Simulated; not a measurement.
# V_Al in AlN (F-43m), charge +1, part 2 of 2

How does the lattice of AlN (F-43m) respond to V_Al at charge +1, and which states lie at the filling edge? The model is a cell of 54 host atoms with 1 Al taken out.

Plane-wave PAW DFT, r2SCAN; relaxation and single points of a defect supercell at fixed charge in a uniform background.

So far: Starting point; Geometry, r2SCAN.

## Step 3: Levels and charges at this geometry

Level of this step: plane-wave PAW DFT, r2SCAN; single point of a charged defect supercell on the structure relaxed with r2SCAN; PAW set soft_1.

The relaxed structure is kept and the sampling changed to a 2×2×2 shifted mesh. This run also reports how far each state near the gap is spread.

The sampling is now a 2×2×2 shifted mesh.

qp1.point/input.yaml reads:

```yaml
crystal:
  checkpoint: "../qp1.relax.run"
  host: checkpoint
total_charge: 1
basis:
  ecutwfc: 500
  xc_grid: 2
hamiltonian:
  xc: r2scan
  pseudopotentials: { kind: paw, paw: { folder: soft_1 } }
kpoints:
  mp_grid: { grid: [2, 2, 2], shift: [0.5, 0.5, 0.5] }
scf:
  occupations: { method: fermi_dirac, width: 0.01 }
  max_iter: 80
output:
  forces: true
  eigenvalues: true
  charged_corrections:
    epsilon: 4.64
    static_epsilon: 8.51
    defect_position: [0.333333, 0.666667, 0.666667]
  eigenstates: { localisation: true }
  populations: true
  band_densities: [{ bands: [v1, v1] }, { bands: [c1, c1] }]
  write_density: true
  write_potential: true
  volumetric_format: npy
checkpoint:
  read: "../qp1.relax.run"
  write: "../qp1.point.run"
  compress: false
  write_wavefunctions: false
  write_every: 100000
```

On the command line:

```sh
dft run input.yaml --threads 8 --pin off --max-ram 15073MiB --backend cpu --events-out ev --progress --plain --runs-dir out
```

Numbers of over 12 decimals in the logs are rounded to 6 here.

The program printed:

```text
[...]
crystal.checkpoint: the structure is that of <dir>, a `relax` run, at its step 8: its result, under r2scan at a charge of 1 e; 53 atoms read, 0 with a starting moment; crystal.structure_sha256 for this input is
[...]
Crystal: 53 atoms, lattice volume = 588.824 Å³
Basis set: ecut = 500 eV, 15065 PW (Γ), exchange–correlation on 144×144×144 points (8 copies of the dense FFT grid, shifted against one another)
Bands: 159, of which v1, the nominal top of the filled ones, is band 106 counted from 1 (105 counted from 0)
Symmetry: 1 space group operations
[...]
k-points: 4 of 8 (time reversal used)
[...]
Stability of the state it starts from, as read at its close in the unpolarized treatment: not read negative (Ritz values of 1 − χ₀K, real part plus size of imaginary part, from 1.1 to 1.3, by its mixing steps under no symmetry)
[...]
SCF iter  12: F=-24523.004508 eV  HF=-24523.004508 eV  |F-HF|=1.15e-8  |Δ(HF+E_count)|=   8.16e-8  Δρ=3.37e-6  dr2=5.75e-8  dr2_τ=3.00e-9  ethr=4.72e-11  ⟨swp⟩=18.5  Hψ=5557  notcnv=0
SCF 1 converged in 12 iterations: F = -24523.004508 eV  dr2 = 5.75e-8
[...]
SCF converged after 12 iterations
Free energy (F): -24523.004508 eV
[...]
Internal energy: -24523.004464 eV  (E = F + TS)
E sigma→0 (E₀):  -24523.004486 eV
Entropy (-TS):   -0.000044 eV (-0.001 meV/atom)
Fermi energy:    6.379036 eV
[...]
--- Forces (eV/Å), atoms counted from 1 ---
  atom   1  Al     0.07509626     0.03712323     0.03003127
  atom   2  N     -0.05254154    -0.04414449    -0.06443760
  [... 2 atoms left out ...]
  atom   5  Al    -0.04270212     0.01546312    -0.00477655
  [... 7 atoms left out ...]
  atom  13  Al     0.04671297    -0.14423949    -0.05825386
  [... 3 atoms left out ...]
  atom  17  Al    -0.01103264     0.15625423     0.15982056
  atom  18  N     -0.12956407    -0.17231777    -0.14111184
  [... 4 atoms left out ...]
  atom  23  Al     0.17993534    -0.07765127     0.25381962
  [... 6 atoms left out ...]
  atom  30  N      0.24192260     0.11351134     0.28951633
  atom  31  Al     0.01228949     0.09250090    -0.24012526
  [... 2 atoms left out ...]
  atom  34  N      0.07834632     0.04003558    -0.07150736
  atom  35  N     -0.25549587     0.22968746    -0.03608733
  [... 16 atoms left out ...]
  atom  52  Al    -0.21187222     0.00859638    -0.01423566
  [... 1 atom left out ...]
  max |Σ_I F_I| component: 2.22e-2 eV/Å
--- Charged-cell corrections in eV (Makov–Payne, q = +1.000 e, ε = 4.640 of the electrons, 8.510 with the ions) ---
[...]
E_corr1          = +0.534706  (monopole, q²α_M/2εL)
  F Makov-Payne    = n/a  (the rows are of the electrons' constant alone; dft place-levels tells what screens the charge)
[...]
--- Band table (eV) ---
[...]
[... further k-points left out ...]
--- Löwdin populations: 53 sites ---
  site symbol       q [e]
     0     Al      1.8861
     1      N      6.0223
  [... 2 atoms left out ...]
     4     Al      1.8862
  [... 7 atoms left out ...]
    12     Al      1.8869
  [... 3 atoms left out ...]
    16     Al      1.8813
    17      N      5.7739
  [... 4 atoms left out ...]
    22     Al      1.8840
  [... 6 atoms left out ...]
    29      N      5.7584
    30     Al      1.8832
  [... 2 atoms left out ...]
    33      N      5.7617
    34      N      5.7970
  [... 16 atoms left out ...]
    51     Al      1.8819
  [... 1 atom left out ...]
  spilling = 0.007812 (of n_electrons = 212.000000)
--- Band densities, each state counted as filled ---
  window                                       electrons  max residual (eV)  cut levels
  bands: [v1, v1]                               2.000000            8.0e-10           0
  bands: [c1, c1]                               2.000000             2.8e-5           0
```

Elapsed: 28 s, on 8 threads of AMD EPYC 7R43, shared host; peak memory 2.6 GiB.

Reading the cycles: dr2 is the Hartree energy of the density residual (eV), the measure of convergence; HF is the Harris–Foulkes estimate of the energy, which meets the free energy F at convergence.

Under r2SCAN at a 2×2×2 shifted mesh the largest force component on this structure is 0.29 eV/Å, so it isn't at rest in these settings.

States next to the filling edge at the first k-point, on the run's own zero (eigenstates.tsv). The participation number counts the atoms that a state is spread over, of 53; bands count from 0.

| spin | band | energy (eV) | occupation | participation | largest share on | share |
| --- | --- | --- | --- | --- | --- | --- |
| both | 100 | 5.492 | 2.00 | 25.4 | N41 | 0.09 |
| both | 101 | 5.521 | 2.00 | 31.6 | N39 | 0.05 |
| both | 102 | 5.531 | 2.00 | 29.5 | N24 | 0.06 |
| both | 103 | 5.713 | 2.00 | 26.6 | N37 | 0.06 |
| both | 104 | 5.725 | 2.00 | 26.5 | N10 | 0.06 |
| both | 105 | 6.303 | 2.00 | 3.8 | N35 | 0.49 |
| both | 106 | 6.532 | 0.00 | 4.9 | N18 | 0.39 |
| both | 107 | 6.543 | 0.00 | 4.7 | N34 | 0.36 |
| both | 108 | 10.901 | 0.00 | 50.0 | N10 | 0.03 |
| both | 109 | 11.052 | 0.00 | 47.8 | Al3 | 0.03 |
| both | 110 | 11.131 | 0.00 | 46.7 | Al9 | 0.04 |

Under r2SCAN at the first k-point of a 2×2×2 shifted mesh, the highest filled state is spread over 4 of 53 atoms, and the lowest empty one, 0.23 eV above it, is spread over 5 of 53 atoms.

Löwdin populations of the atoms near the centre, and their excess over far atoms of the same element, which can also hold differences between inequivalent host sites (the log counts sites from 0):

| atom | distance from the centre (Å) | electrons | excess |
| --- | --- | --- | --- |
| N18 | 2.19 | 5.774 | -0.224 |
| N35 | 2.23 | 5.797 | -0.201 |
| N34 | 2.26 | 5.762 | -0.236 |
| N30 | 2.31 | 5.758 | -0.239 |
| Al23 | 3.14 | 1.884 | -0.002 |
| Al52 | 3.15 | 1.882 | -0.004 |
| Al13 | 3.15 | 1.887 | 0.001 |
| Al17 | 3.15 | 1.881 | -0.005 |

Smooth density of the highest filled band in the ac plane at fractional y = 0.667, through the centre, with atoms of Al within 0.45 Å of it.

Ten steps, logarithmic in the rise over the least value, from '0' (0.00 × 1e-2 Å⁻³) to '9' (4.57 × 1e-2 Å⁻³), each cell a mean:
```
01110011101233321001233332
31332123422332112101211234
52565334554454212321321245
63787545677545422442443246
63899755689964532565465335
44799865578995332466466523
21689876567887421256535531
01467766555677531024423441
00245665555555542001211221
00013455666554331000000010
01210245677764310111000000
01331024678876420122100000
11243103579997531133211000
12123211357897642123211100
02211110123444321012211100
00110000002455420001100100
00000000111356542111000000
00000001344334433343210000
11100001356532223465420000
00100000135664113566421000
11110001333565312455433210
12332101356543321232366531
02333200246763110001466641
00111100014554310001355531
```
Columns run along a (9.4 Å), rows up along c (9.4 Å). Atoms in or near the plane, at fractional coordinates: Al at (0.00, 0.01), Al at (0.00, 0.33), Al at (0.00, 0.67), Al at (0.33, 0.00), Al at (0.33, 0.33), Al at (0.67, 0.00), Al at (0.67, 0.33), Al at (0.67, 0.67).

Smooth density of the lowest empty band in the ac plane at fractional y = 0.667, through the centre, with atoms of Al within 0.45 Å of it.

Values in units of 1e-2 Å⁻³, 13 rows by 16 columns, each cell a mean:
```
0.1 0.2 0.1 0.0 0.1 0.1 0.1 0.2 0.1 0.1 0.1 0.0 0.1 0.1 0.1 0.2
0.3 0.9 1.0 0.2 0.3 1.1 0.8 0.5 0.6 0.1 0.2 0.1 0.2 0.2 0.1 0.7
0.4 2.6 4.4 1.1 0.3 1.4 4.7 3.1 0.6 0.4 0.2 0.9 0.5 1.1 0.3 0.4
0.1 1.1 3.6 1.7 0.3 0.3 2.0 4.2 1.6 0.2 0.1 0.7 0.6 0.6 0.7 0.1
0.0 0.2 0.6 0.6 0.2 0.0 0.2 0.7 0.9 0.4 0.0 0.1 0.2 0.1 0.1 0.1
0.0 0.0 0.1 0.1 0.1 0.3 0.5 0.3 0.2 0.1 0.0 0.1 0.0 0.0 0.0 0.0
0.0 0.1 0.0 0.0 0.1 0.5 1.5 1.7 0.6 0.1 0.0 0.1 0.1 0.0 0.0 0.0
0.0 0.0 0.0 0.0 0.0 0.1 0.5 1.1 0.6 0.2 0.0 0.0 0.1 0.0 0.0 0.0
0.0 0.0 0.0 0.0 0.0 0.0 0.1 0.4 0.5 0.2 0.0 0.0 0.0 0.0 0.0 0.0
0.0 0.0 0.0 0.0 0.0 0.2 0.3 0.2 0.2 0.2 0.1 0.2 0.1 0.0 0.0 0.0
0.0 0.0 0.0 0.0 0.0 0.1 0.6 0.9 0.2 0.0 0.2 0.5 0.3 0.1 0.0 0.0
0.1 0.1 0.1 0.1 0.0 0.3 0.7 0.6 0.3 0.1 0.1 0.2 0.2 0.6 0.3 0.0
0.0 0.0 0.0 0.1 0.0 0.1 0.6 0.9 0.3 0.0 0.0 0.0 0.2 0.6 0.4 0.1
```
Columns run along a (9.4 Å), rows up along c (9.4 Å). Atoms in or near the plane, at fractional coordinates: Al at (0.00, 0.01), Al at (0.00, 0.33), Al at (0.00, 0.67), Al at (0.33, 0.00), Al at (0.33, 0.33), Al at (0.67, 0.00), Al at (0.67, 0.33), Al at (0.67, 0.67).

Electrostatic potential energy in the ac plane at fractional y = 0.667, through the centre, with atoms of Al within 0.45 Å of it. With pseudopotentials it is smooth inside the atoms' cores, unlike the true potential.

Ten even steps from '_' (-8 eV) to '@' (13 eV), each cell a mean:
```
%%**__==####==__**%%--..**##**::::%%%%..::####**::::
______--######==__..__..++####**::__..__::**####**::
++--==**##%%%%##**==--==**##%%####++----++####%%%%##
##****##%%%%@@%%%%%%##**##############++**########%%
##++++##%%@@@@@@@@@@%%****##**++++**##--..++##**++**
--****##%%@@@@@@@@@@@@%%##**==..__..==++..--++--____
::..++##%%@@@@@@@@@@@@@@%%##--__====..==****++....++
@@--::**%%@@@@@@@@@@@@@@@@%%++__**@@##__++####--::@@
@@**__==##@@@@@@@@@@@@@@@@%%##::..##%%..::**##++..==
....__==##%%@@@@@@@@@@@@@@@@%%**::__..__::**####++..
==::--++##%%%%@@@@@@@@@@@@@@%%%%##++----++**######**
##**++########%%%%@@@@@@@@%%%%########****##########
##**::--**##++++**%%%%%%%%%%**++++**##--::**##**++++
::++--..==++..__..==******##++..__..==++..--**--____
--..++****==__--==..--**++**==__==++..--******....**
@@--..**##**__++@@##..==####++..**@@##__==####--..@@
%%**__==####--__##@@--..**%%##--..##@@....**##++..--
__..__==####**--__..__..++##%%##--__..__..++####++..
==----**########++--::==**##%%%%##++--::==**######**
##**++##############****##############****##########
****::--****++==**##++..==##**++++**##--::**##++==++
..++--..==++..____--++::..**==____..++++..--**--____
==..==****++__==++..::**++**--__====..==******::..**
@@==..**##**..++@@%%..--####==..##@@**__++####--..%%
```
Columns run along a (9.4 Å; values clipped at the 3rd and 97th percentile), rows up along c (9.4 Å). Atoms in or near the plane, at fractional coordinates: Al at (0.00, 0.01), Al at (0.00, 0.33), Al at (0.00, 0.67), Al at (0.33, 0.00), Al at (0.33, 0.33), Al at (0.67, 0.00), Al at (0.67, 0.33), Al at (0.67, 0.67).

From the caveats of place-levels on the r2SCAN run of this state at a 2×2×2 shifted mesh, each cut to its opening words:

- charge +1: it parts from the run at its places by a charge that spreads by about 1.6 Å along one vector (1.3 Å or more is wide), by its potential at epsilon 4.64, taken [...]
- charge +1: its alignment with the host at atomic sites is doubtful: the mean over the far sites moves by -0.2484 eV from their farther parts to their nearer, more than [...]
- charge +1: the host's ions (past the first shell or, of a walk that freed a part, those that it held) aren't shown at rest: they stand up to 0.072 Å off their sites, 0.83 [...]

## Step 4: What came out

| Property | Result |
| --- | --- |
| charge | +1 |
| total moment | none, the run has no spin polarisation |
| energy over the lowest state of this charge, uncorrected | 1.32 eV |
| energy gained in the first finished relaxation of this state as set up | 3.02 eV, from the randomly displaced start |
| largest displacement from the ideal sites | 0.39 Å |
| atoms nearest to the centre | N 2.19, N 2.23, N 2.26, N 2.31, Al 3.14, Al 3.15, Al 3.15, Al 3.15, Al 3.15, Al 3.15, Al 3.15, Al 3.16, Al 3.16, Al 3.17 Å |
| correction by place-levels, image charge and alignment (r2SCAN) | -0.21 eV |
| highest filled state at the first k-point | spread over 4 of 53 atoms |
| lowest empty state at the first k-point | 0.23 eV above it, spread over 5 of 53 atoms |

What this shows: At charge +1 the cell relaxes by 3.02 eV from its start (a figure that depends in part on that start) in its first finished relaxation; after the last one (r2SCAN) atoms stand up to 0.39 Å from the ideal sites; at the first k-point the highest filled state is spread over 4 of 53 atoms and the lowest empty one lies 0.23 eV above it. place-levels (r2SCAN) holds charge +1 at 2 μB (lowest) and 0 μB (1.20 eV over the lowest), and puts (+1/0) at 0.59 eV above the valence top, with a gap of 3.88 eV. Another run of this charge, with another spin or start, lies 1.32 eV lower under r2SCAN at a 2×2×2 shifted mesh, so this is not the ground state. The energy fell by 3.017 eV from the randomly displaced start; against the sites as typed, N30 ends farthest off, by 0.39 Å, once the mean shift is taken out. What this leaves open: r2SCAN makes the gap too small and tends to spread out bound carriers; force components of up to 0.29 eV/Å remain in a run at the final settings.

[Logs are printed without paths, hosts, clocks, repeated set-up lines and the standing remarks that a program may print on its own settings, such as how far it seeks lower states.]

[Hosts, paths, dates, database ids (printed as entryN), source tags and the programs' standing remarks are cut or masked in the printed files.]

[A defect's name tells the site on which it was built; relaxed atoms can leave that site.]

[For some hosts the program warned that the k-mesh of the response run may be too coarse for force constants and the static dielectric constant; such warnings are not shown here.]
